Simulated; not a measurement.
# Calculated records

## CaB6 (Pm-3m): phonons and vibrational spectra

Symmetry: Pm-3m, No. 221, cubic system. The conventional cell has a = 4.127 Å, b = 4.127 Å, c = 4.127 Å, α = 90.00°, β = 90.00°, γ = 90.00°. Ca has 24 B at 3.03 Å nearest. Nearest to B lie 6 B at 1.66 to 2.46 Å and 4 Ca at 3.03 Å. Farther neighbours are not listed.

```xyz
7
Lattice="4.1272 0.0000 0.0000 0.0000 4.1272 0.0000 0.0000 0.0000 4.1272" Properties=species:S:1:pos:R:3 pbc="T T T"
Ca    2.0636    2.0636    2.0636
B     0.0000    0.0000    1.2314
B     0.0000    0.0000    2.8958
B     1.2314    0.0000    0.0000
B     2.8958    0.0000    0.0000
B     0.0000    1.2314    0.0000
B     0.0000    2.8958    0.0000
```

```yaml
method: DFT PBEsol, scalar-relativistic, plane waves, PAW; PAW set soft_1
program: unnamed code
settings_of_one_run: cutoff 420 eV, 8×8×8 k-mesh, 2×2×2 q-mesh, Gaussian occupations, smearing width 0.01 eV, PAW set soft 1
cost: 5 runs, 3.5 min in all on 4 threads of Intel Xeon at 2.50GHz (Skylake/Cascade Lake), shared host (the runs of this entry)
notes: The database entry behind the starting cell differs from later determinations by our own check (0.1 to 0.3 % short, old inner coordinate). The program’s warnings: eigensolver not converged, phonon interpolation lacks dipole term and phonon interpolation lacks quadrupole term. Where the field response was not run the interpolation lacks the dipole term, so the LO-TO splitting is missing from branches, density of states and sums. The PAW files were made for PBE and serve the other functionals too. A phonon run warned that its eigensolver left some bands unconverged in a pass. The q mesh stands for a supercell only 8.3 Å across, so branches between the solved wavevectors are rough. These are harmonic frequencies at zero temperature: anharmonic shifts, linewidths and thermal expansion are left out.
space_group_after_relaxation_within_0p01_a: Pm-3m
volume_per_atom: 10.0 Å³
gap_on_the_k_mesh: 0.0681 eV
highest_optical_mode_at_the_zone_centre_no_lo_to_term: 1303 cm⁻¹
lowest_optical_zone_centre_mode: 119 cm⁻¹
lowest_mode_on_the_q_mesh_acoustic_modes_at_gamma_apart: 86.7 cm⁻¹
highest_frequency_on_the_path_or_at_a_solved_wavevector: 1303 cm⁻¹
zero_point_energy_per_atom: 114 meV
heat_capacity_at_300_k: 13.5 J/(mol atoms K)
vibrational_entropy_at_300_k: 12.0 J/(mol atoms K)
debye_temperature_second_moment: 1309 K
imaginary_modes_on_the_2x2x2_q_mesh: none
```

The structure is a minimum as far as tested: no mode is imaginary at the 4 irreducible wavevectors of the 2×2×2 mesh, and the softest away from the acoustic zeros lies at 87 cm⁻¹. Without the field, the optical modes at Γ span 119 to 1303 cm⁻¹.

[Logs are printed without paths, hosts, clocks, repeated set-up lines and the standing remarks that a program may print on its own settings, such as how far it seeks lower states.]

[Hosts, paths, dates, database ids (printed as entryN), source tags and the programs' standing remarks are cut or masked in the printed files.]
